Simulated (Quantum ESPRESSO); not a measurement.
# HfS2 (P-3m1): what a setting does to the phonons, part 2 of 8

Wanted: convergence of the phonon frequencies of HfS2 (P-3m1).

Quantum ESPRESSO 7.5; DFT LDA, scalar-relativistic, plane waves, PseudoDojo norm-conserving pseudopotentials.

So far. Step 2 (A first look): A gap of 1.1 eV opens on this mesh, so the crystal is taken as an insulator; the start stands at -4.5 GPa. Step 4 (Self-consistent run for the response): The cell stands at -0.0077 GPa, close enough for phonons. The relaxed cell has a = 3.549, c = 5.675 Å (conventional setting).

## (5) Linear response at Γ

At q = 0 one unit cell holds all displacements; symmetry groups them into irreducible representations that are solved one by one. The response to a field gives ε∞ and the Born charges, which polar modes need.

File ph.in:

```
phonons
&inputph
   prefix = 'x'
   outdir = './tmp'
   fildyn = 'g.dyn'
   tr2_ph = 1.0d-18
   epsil = .true.
/
0.000000000000 0.000000000000 0.000000000000
```

Command:

```sh
> OMP_NUM_THREADS=1 mpirun -n 8 ph.x -nk 8 -in ph.in > ph.out
```

Log:

```text
[banners, grids, parts of the stress and lines that vanish by symmetry left out]
[banner, memory and clock lines left out]
Program PHONON v.7.5

     ./tmp/x.save/

     IMPORTANT: XC functional enforced from input :
     Exchange-correlation= PW
                           (   1   4   0   0   0   0   0)
     Any further DFT definition will be discarded
     Please, verify this is what you really want

     G-vector sticks info

     Reading collected, re-writing distributed wavefunctions in ./tmp/

     Number and degeneracy of irreps per q-point
       N         xq(1)         xq(2)         xq(3)   N irreps
       1   0.000000000   0.000000000   0.000000000       6
        1   2   1   1   2   2

     Calculation of q =    0.0000000   0.0000000   0.0000000

     phonons

     bravais-lattice index     =            0
     lattice parameter (alat)  =       6.7076  a.u.
     unit-cell volume          =     417.8780 (a.u.)^3
     number of atoms/cell      =            3
     number of atomic types    =            2
     kinetic-energy cut-off    =      58.0000  Ry
     charge density cut-off    =     232.0000  Ry
     convergence threshold     =      1.0E-18
     beta                      =       0.7000
     number of iterations used =            4
     Exchange-correlation= PW
                           (   1   4   0   0   0   0   0)

     celldm(1)=    6.70758  celldm(2)=    0.00000  celldm(3)=    0.00000
     celldm(4)=    0.00000  celldm(5)=    0.00000  celldm(6)=    0.00000

     crystal axes: (cart. coord. in units of alat)
               a(1) = (  1.0000  0.0000  0.0000 )
               a(2) = ( -0.5000  0.8660  0.0000 )
               a(3) = (  0.0000  0.0000  1.5989 )

     reciprocal axes: (cart. coord. in units 2 pi/alat)
               b(1) = (  1.0000  0.5774 -0.0000 )
               b(2) = (  0.0000  1.1547  0.0000 )
               b(3) = (  0.0000 -0.0000  0.6254 )

     Atoms inside the unit cell:

     Cartesian axes

     site n.  atom      mass           positions (alat units)
        1  Hf    178.4900   tau(    1) = (    0.00000    0.00000    0.00000  )
        2  S      32.0600   tau(    2) = (    0.50000    0.28868    1.19277  )
        3  S      32.0600   tau(    3) = (   -0.00000    0.57735    0.40613  )

     Computing dynamical matrix for
                    q = (   0.0000000   0.0000000   0.0000000 )

     13 Sym.Ops. (with q -> -q+G )

     G cutoff =  264.3990  (  24915 G-vectors)     FFT grid: ( 36, 36, 54)
     number of k points=    43
                       cart. coord. in units 2pi/alat
        k(    1) = (   0.0000000   0.0000000   0.0000000), wk =   0.0061728
        k(    2) = (   0.0000000   0.0000000   0.1563574), wk =   0.0123457
        k(    3) = (   0.0000000   0.0000000  -0.3127149), wk =   0.0061728
        [... further k-points left out ...]

     PseudoPot. # 1 for Hf read from file:
     ./pseudo/Hf.upf
     Pseudo is Norm-conserving + core correction, Zval = 12.0
     Using radial grid of 1618 points,  8 beta functions with:
                l(1) =   0
                l(2) =   0
                l(3) =   1
                l(4) =   1
                l(5) =   2
                l(6) =   2
                l(7) =   3
                l(8) =   3

     PseudoPot. # 2 for S  read from file:
     ./pseudo/S.upf
     Pseudo is Norm-conserving + core correction, Zval =  6.0
     Using radial grid of 1132 points,  6 beta functions with:
                l(1) =   0
                l(2) =   0
                l(3) =   1
                l(4) =   1
                l(5) =   2
                l(6) =   2

     Mode symmetry, D_3d (-3m)  point group:

     Electric field:
     Dielectric constant
     Born effective charges as d Force / d E

     Atomic displacements:
     There are    6 irreducible representations

     Representation     1      1 modes -  To be done

     Representation     2      2 modes -  To be done

     Representation     3      1 modes -  To be done

     Representation     4      1 modes -  To be done

     Representation     5      2 modes -  To be done

     Representation     6      2 modes -  To be done

     Alpha used in Ewald sum =   2.2000

     Electric Fields Calculation

      iter #   1   av.it.:  10.0
      thresh= 1.000E-02 alpha_mix =  0.700 |ddv_scf|^2 =  6.509E-06

      iter #   2   av.it.:  15.7
      thresh= 2.551E-04 alpha_mix =  0.700 |ddv_scf|^2 =  1.371E-05

      iter #   3   av.it.:  12.9
      thresh= 3.703E-04 alpha_mix =  0.700 |ddv_scf|^2 =  1.885E-08

      iter #   4   av.it.:  16.7
      thresh= 1.373E-05 alpha_mix =  0.700 |ddv_scf|^2 =  3.765E-10

      iter #   5   av.it.:  16.5
      thresh= 1.940E-06 alpha_mix =  0.700 |ddv_scf|^2 =  1.209E-11

      iter #   6   av.it.:  16.7
      thresh= 3.478E-07 alpha_mix =  0.700 |ddv_scf|^2 =  5.186E-13

      iter #   7   av.it.:  15.5
      thresh= 7.201E-08 alpha_mix =  0.700 |ddv_scf|^2 =  2.803E-14

      iter #   8   av.it.:  15.9
      thresh= 1.674E-08 alpha_mix =  0.700 |ddv_scf|^2 =  2.476E-16

      iter #   9   av.it.:  17.1
      thresh= 1.573E-09 alpha_mix =  0.700 |ddv_scf|^2 =  1.478E-17

      iter #  10   av.it.:  17.0
      thresh= 3.845E-10 alpha_mix =  0.700 |ddv_scf|^2 =  8.744E-19

     End of electric fields calculation

          Dielectric constant in cartesian axis

          (      12.752952646       0.000000002       0.000000000 )
          (       0.000000002      12.752952647       0.000000000 )
          (       0.000000000       0.000000000       6.742802205 )

          Effective charges (d Force / dE) in cartesian axis without acoustic sum rule applied (asr)

           atom    1  Hf    Mean Z*:        5.41178
      Ex  (        7.04200       -0.00000        0.00000 )
      Ey  (       -0.00000        7.04200       -0.00000 )
      Ez  (       -0.00000       -0.00000        2.15132 )
           atom    2  S     Mean Z*:       -2.74071
      Ex  (       -3.57070       -0.00000        0.00000 )
      Ey  (       -0.00000       -3.57070        0.00000 )
      Ez  (        0.00000        0.00000       -1.08074 )
           atom    3  S     Mean Z*:       -2.74071
      Ex  (       -3.57070       -0.00000        0.00000 )
      Ey  (       -0.00000       -3.57070        0.00000 )
      Ez  (        0.00000        0.00000       -1.08074 )

          Effective charges Sum: Mean:       -0.06965
             -0.09939       -0.00000        0.00000
             -0.00000       -0.09939        0.00000
              0.00000       -0.00000       -0.01017

          Effective charges (d Force / dE) in cartesian axis with asr applied:
           atom    1  Hf    Mean Z*:        5.43499
      E*x (        7.07513        0.00000       -0.00000 )
      E*y (        0.00000        7.07513       -0.00000 )
      E*z (       -0.00000       -0.00000        2.15471 )
           atom    2  S     Mean Z*:       -2.71750
      E*x (       -3.53757       -0.00000       -0.00000 )
      E*y (       -0.00000       -3.53757        0.00000 )
      E*z (        0.00000       -0.00000       -1.07735 )
           atom    3  S     Mean Z*:       -2.71750
      E*x (       -3.53757       -0.00000        0.00000 )
      E*y (       -0.00000       -3.53757        0.00000 )
      E*z (        0.00000        0.00000       -1.07735 )

     Representation #   1 mode #   1

     Self-consistent Calculation

      iter #   1   av.it.:   9.3
      thresh= 1.000E-02 alpha_mix =  0.700 |ddv_scf|^2 =  4.327E-05

      iter #   2   av.it.:  14.8
      thresh= 6.578E-04 alpha_mix =  0.700 |ddv_scf|^2 =  1.550E-04

      iter #   3   av.it.:  13.6
      thresh= 1.245E-03 alpha_mix =  0.700 |ddv_scf|^2 =  3.136E-07

      iter #   4   av.it.:  14.6
      thresh= 5.600E-05 alpha_mix =  0.700 |ddv_scf|^2 =  9.556E-10

[...]
End of self-consistent calculation

     Convergence has been achieved

     Representation #   2 modes #   2   3

     Self-consistent Calculation

[...]
End of self-consistent calculation

     Convergence has been achieved

     Representation #   3 mode #   4

     Self-consistent Calculation

[...]
End of self-consistent calculation

     Convergence has been achieved

     Representation #   4 mode #   5

     Self-consistent Calculation

[...]
End of self-consistent calculation

     Convergence has been achieved

     Representation #   5 modes #   6   7

     Self-consistent Calculation

[...]
End of self-consistent calculation

     Convergence has been achieved

     Representation #   6 modes #   8   9

     Self-consistent Calculation

[...]
iter #   2   av.it.:  17.5
      thresh= 1.187E-04 alpha_mix =  0.700 |ddv_scf|^2 =  1.427E-07

      iter #   3   av.it.:  17.4
      thresh= 3.778E-05 alpha_mix =  0.700 |ddv_scf|^2 =  1.016E-09

      iter #   4   av.it.:  17.2
      thresh= 3.188E-06 alpha_mix =  0.700 |ddv_scf|^2 =  2.897E-11

      iter #   5   av.it.:  17.2
      thresh= 5.382E-07 alpha_mix =  0.700 |ddv_scf|^2 =  1.517E-13

      iter #   6   av.it.:  17.3
      thresh= 3.895E-08 alpha_mix =  0.700 |ddv_scf|^2 =  8.743E-16

      iter #   7   av.it.:  16.8
      thresh= 2.957E-09 alpha_mix =  0.700 |ddv_scf|^2 =  2.648E-17

      iter #   8   av.it.:  17.2
      thresh= 5.146E-10 alpha_mix =  0.700 |ddv_scf|^2 =  4.166E-19

     End of self-consistent calculation

     Convergence has been achieved

     Number of q in the star =    1
     List of q in the star:
          1   0.000000000   0.000000000   0.000000000

          Dielectric constant in cartesian axis

          (      12.752952646       0.000000002       0.000000000 )
          (       0.000000002      12.752952647       0.000000000 )
          (       0.000000000       0.000000000       6.742802205 )

          Effective charges (d Force / dE) in cartesian axis without acoustic sum rule applied (asr)

           atom    1  Hf    Mean Z*:        5.41178
      Ex  (        7.04200       -0.00000        0.00000 )
      Ey  (       -0.00000        7.04200       -0.00000 )
      Ez  (       -0.00000       -0.00000        2.15132 )
           atom    2  S     Mean Z*:       -2.74071
      Ex  (       -3.57070       -0.00000        0.00000 )
      Ey  (       -0.00000       -3.57070        0.00000 )
      Ez  (        0.00000        0.00000       -1.08074 )
           atom    3  S     Mean Z*:       -2.74071
      Ex  (       -3.57070       -0.00000        0.00000 )
      Ey  (       -0.00000       -3.57070        0.00000 )
      Ez  (        0.00000        0.00000       -1.08074 )

          Effective charges Sum: Mean:       -0.06965
             -0.09939       -0.00000        0.00000
             -0.00000       -0.09939        0.00000
              0.00000       -0.00000       -0.01017

          Effective charges (d Force / dE) in cartesian axis with asr applied:
           atom    1  Hf    Mean Z*:        5.43499
      E*x (        7.07513        0.00000       -0.00000 )
      E*y (        0.00000        7.07513       -0.00000 )
      E*z (       -0.00000       -0.00000        2.15471 )
           atom    2  S     Mean Z*:       -2.71750
      E*x (       -3.53757       -0.00000       -0.00000 )
      E*y (       -0.00000       -3.53757        0.00000 )
      E*z (        0.00000       -0.00000       -1.07735 )
           atom    3  S     Mean Z*:       -2.71750
      E*x (       -3.53757       -0.00000        0.00000 )
      E*y (       -0.00000       -3.53757        0.00000 )
      E*z (        0.00000        0.00000       -1.07735 )

     Diagonalizing the dynamical matrix

     q = (    0.000000000   0.000000000   0.000000000 )

 **************************************************************************
     freq (    1) =      -0.013582 [THz] =      -0.453035 [cm-1]
     freq (    2) =       0.005852 [THz] =       0.195193 [cm-1]
     freq (    3) =       0.005852 [THz] =       0.195193 [cm-1]
     freq (    4) =       4.637062 [THz] =     154.675742 [cm-1]
     freq (    5) =       4.637062 [THz] =     154.675742 [cm-1]
     freq (    6) =       7.945652 [THz] =     265.038438 [cm-1]
     freq (    7) =       7.945652 [THz] =     265.038439 [cm-1]
     freq (    8) =       9.252194 [THz] =     308.619989 [cm-1]
     freq (    9) =      10.036736 [THz] =     334.789474 [cm-1]
 **************************************************************************

     Mode symmetry, D_3d (-3m)  point group:

     freq (   1-   1) =         -0.5  [cm-1]   --> A_2u L_2'       I
     freq (   2-   3) =          0.2  [cm-1]   --> E_u  L_3'       I
     freq (   4-   5) =        154.7  [cm-1]   --> E_u  L_3'       I
     freq (   6-   7) =        265.0  [cm-1]   --> E_g  L_3        R
     freq (   8-   8) =        308.6  [cm-1]   --> A_2u L_2'       I
     freq (   9-   9) =        334.8  [cm-1]   --> A_1g L_1        R
```

Elapsed: 3.2 min, on 8 MPI ranks of Arm Neoverse V2, shared host; 25 min of CPU time.

Numbers from this step:

```
miss of the charge sum rule                                       : 0.09940 e
largest acoustic frequency at the zone centre before the sum rule : -0.45 cm⁻¹
highest optical zone-centre mode (no LO-TO term)                  : 334.8 cm⁻¹
lowest optical zone-centre mode                                   : 154.7 cm⁻¹
mean high-frequency dielectric constant                           : 10.75
largest Born charge in size (third of the trace)                  : 5.412 e
```

Born charge (rows field, columns displacement), before the sum rule (e), principal values of the symmetric part by kind of site:

| atom | atoms with these values | low | middle | high | mean |
| --- | --- | --- | --- | --- | --- |
| Hf1 | 1 | 2.15 | 7.04 | 7.04 | 5.41 |
| S2 | 2 | -3.57 | -3.57 | -1.08 | -2.74 |

In full for S2:

```
-3.57  0.00  0.00
 0.00 -3.57  0.00
 0.00  0.00 -1.08
```

High-frequency dielectric tensor:

```
12.75  0.00  0.00
 0.00 12.75  0.00
 0.00  0.00  6.74
```

The acoustic modes at Γ come out as far as 0.5 cm⁻¹ from zero, where they should vanish, a small numerical error; the Born charges miss their sum rule by 0.099 e, too much: mesh or cutoff is short for the field response.

## (6) Modes with the sum rule

A rigid shift of the crystal must cost nothing, but grids and finite bases break this; the acoustic sum rule is imposed before the matrix is diagonalised again. With Born charges the intensities follow, and the static dielectric tensor.

File dynmat.in:

```
&input
   fildyn = 'g.dyn'
   asr = 'crystal'
   fileig = 'dynmat.eig'
   lperm = .true.
/
```

Command:

```sh
> dynmat.x -in dynmat.in > dynmat.out
```

Log:

```text
[banner, memory and clock lines left out]
Program DYNMAT v.7.5

     Reading Dynamical Matrix from file g.dyn
     ...Force constants read
     ...epsilon and Z* read
     Acoustic Sum Rule: || Z*(ASR) - Z*(orig)|| =    8.136665E-02
     Acoustic Sum Rule: ||dyn(ASR) - dyn(orig)||=    4.023763E-06
     A direction for q was not specified:TO-LO splitting will be absent

     Polarizability (A^3 units)
     multiply by 0.235302 for Clausius-Mossotti correction
        57.914859    0.000000    0.000000
         0.000000   57.914859    0.000000
         0.000000    0.000000   28.298725

     IR activities are in (D/A)^2/amu units

# mode   [cm-1]    [THz]      IR
    1     -0.00   -0.0000    0.0000
    2     -0.00   -0.0000    0.0000
    3      0.00    0.0000    0.0000
    4    154.68    4.6371   24.4816
    5    154.68    4.6371   24.4816
    6    265.04    7.9457    0.0000
    7    265.04    7.9457    0.0000
    8    308.62    9.2522    2.2706
    9    334.79   10.0367    0.0000

Electronic dielectric permittivity tensor (relative, adimensional)
        12.752953    0.000000    0.000000
         0.000000   12.752953    0.000000
         0.000000    0.000000    6.742802

 ... with zone-center polar mode contributions
        47.997905    0.000000    0.000000
         0.000000   47.997905   -0.000000
         0.000000   -0.000000    7.563914

[end of the log left out, with the tail of the file of modes that dynmat.x writes under the same name]
```

It took 0.53 s on 1 thread.

Numbers from this step:

```
mean static dielectric constant : 34.52
```

Unit eigenvectors of the mass-weighted matrix after the sum rule; no LO-TO term. The modes at Γ (shares of kinetic energy by element, %):

| mode | frequency (cm⁻¹) | symmetry | Hf % | S % |
| --- | --- | --- | --- | --- |
| 1 | 0.0 | acoustic | 74 | 26 |
| 2 | 0.0 | acoustic | 74 | 26 |
| 3 | 0.0 | acoustic | 74 | 26 |
| 4 | 154.7 | Eu | 26 | 74 |
| 5 | 154.7 | Eu | 26 | 74 |
| 6 | 265.0 | Eg | 0 | 100 |
| 7 | 265.0 | Eg | 0 | 100 |
| 8 | 308.6 | A2u | 26 | 74 |
| 9 | 334.8 | A1g | 0 | 100 |

Displacements in mode 5 (154.7 cm⁻¹), the largest set to 1:
```
Hf1  0.26 -0.36  0.00
S2  -0.73  1.00  0.00
S3  -0.73  1.00  0.00
```

Displacements in mode 8 (308.6 cm⁻¹), the largest set to 1:
```
Hf1  0.00  0.00 -0.36
S2   0.00  0.00  1.00
S3   0.00  0.00  1.00
```

Degenerate modes summed, no LO-TO term. Infrared lines, with heights relative to the strongest:

| position (cm⁻¹) | lines merged | label | IR intensity, relative |
| --- | --- | --- | --- |
| 155 | 2 | Eu | 100 |
| 265 | 2 | Eg | 0.0 |
| 309 | 1 | A2u | 4.6 |
| 335 | 1 | A1g | 0.0 |

Static dielectric tensor (ions relaxed, fixed cell):

```
48.00  0.00  0.00
 0.00 48.00  0.00
 0.00  0.00  7.56
```

The rule moves no optical mode by more than 0.1 cm⁻¹.

## (7) Modes along a direction of q (1 0 0)

A longitudinal polar mode sets up a macroscopic field that stiffens it; the term hangs on the direction from which q goes to zero.

File dynmat.in:

```
&input
   fildyn = 'g.dyn'
   asr = 'crystal'
   fileig = 'dynmat.eig'
   q(1) = 1.0
   q(2) = 0.0
   q(3) = 0.0
/
```

Command:

```sh
> dynmat.x -in dynmat.in > dynmat.out
```

Log:

```text
[banner, memory and clock lines left out]
Program DYNMAT v.7.5

     Reading Dynamical Matrix from file g.dyn
     ...Force constants read
     ...epsilon and Z* read
     Acoustic Sum Rule: || Z*(ASR) - Z*(orig)|| =    8.136665E-02
     Acoustic Sum Rule: ||dyn(ASR) - dyn(orig)||=    4.023763E-06

     Polarizability (A^3 units)
     multiply by 0.235302 for Clausius-Mossotti correction
        57.914859    0.000000    0.000000
         0.000000   57.914859    0.000000
         0.000000    0.000000   28.298725

     IR activities are in (D/A)^2/amu units

# mode   [cm-1]    [THz]      IR
    1     -0.00   -0.0000    0.0000
    2     -0.00   -0.0000    0.0000
    3      0.00    0.0000    0.0000
    4    154.68    4.6371   24.4816
    5    265.04    7.9457    0.0000
    6    265.04    7.9457    0.0000
    7    300.07    8.9960   24.4816
    8    308.62    9.2522    2.2706
    9    334.79   10.0367    0.0000

[end of the log left out, with the tail of the file of modes that dynmat.x writes under the same name]
```

Run time: 0.51 s. Hardware: 1 thread.

Numbers from this step:

- highest mode moved by the LO-TO term: 300.1 cm⁻¹

Zone-centre frequencies as printed; negative means imaginary. Modes:

| mode | frequency (cm⁻¹) |
| --- | --- |
| 1 | 0 |
| 2 | 0 |
| 3 | 0 |
| 4 | 154.7 |
| 5 | 265 |
| 6 | 265 |
| 7 | 300.1 |
| 8 | 308.6 |
| 9 | 334.8 |

The field moves one mode, from 155 to 300 cm⁻¹; the others stay.

## (8) Modes along a direction of q (0 0 1)

File dynmat.in:

```
&input
   fildyn = 'g.dyn'
   asr = 'crystal'
   fileig = 'dynmat.eig'
   q(1) = 0.0
   q(2) = 0.0
   q(3) = 1.0
/
```

Command:

```sh
> dynmat.x -in dynmat.in > dynmat.out
```

Log:

```text
[banners, grids, parts of the stress and lines that vanish by symmetry left out]
[banner, memory and clock lines left out]
Program DYNMAT v.7.5

     Reading Dynamical Matrix from file g.dyn
     ...Force constants read
     ...epsilon and Z* read
     Acoustic Sum Rule: || Z*(ASR) - Z*(orig)|| =    8.136665E-02
     Acoustic Sum Rule: ||dyn(ASR) - dyn(orig)||=    4.023763E-06

     Polarizability (A^3 units)
     multiply by 0.235302 for Clausius-Mossotti correction
        57.914859    0.000000    0.000000
         0.000000   57.914859    0.000000
         0.000000    0.000000   28.298725

     IR activities are in (D/A)^2/amu units

# mode   [cm-1]    [THz]      IR
    1      0.00    0.0000    0.0000
    2      0.00    0.0000    0.0000
[...]
8    326.87    9.7993    2.2706
    9    334.79   10.0367    0.0000

[end of the log left out, with the tail of the file of modes that dynmat.x writes under the same name]
```

The job ended after 0.52 s (1 thread).

Numbers from this step:

* highest mode moved by the LO-TO term: 326.9 cm⁻¹

Zone-centre frequencies as printed; negative means imaginary. Modes:

| mode | frequency (cm⁻¹) |
| --- | --- |
| 1 | 0 |
| 2 | 0 |
| 3 | 0 |
| 4 | 154.7 |
| 5 | 154.7 |
| 6 | 265 |
| 7 | 265 |
| 8 | 326.9 |
| 9 | 334.8 |

The field moves one mode, from 309 to 327 cm⁻¹; the others stay.

[end of part 2 of 8]

[Host names and launcher messages were left out of these logs when they were recorded.]

[Logs are printed without paths, hosts, clocks, repeated set-up lines and the standing remarks that a program may print on its own settings, such as how far it seeks lower states.]

[Hosts, paths, dates, database ids (printed as entryN), source tags and the programs' standing remarks are cut or masked in the printed files.]
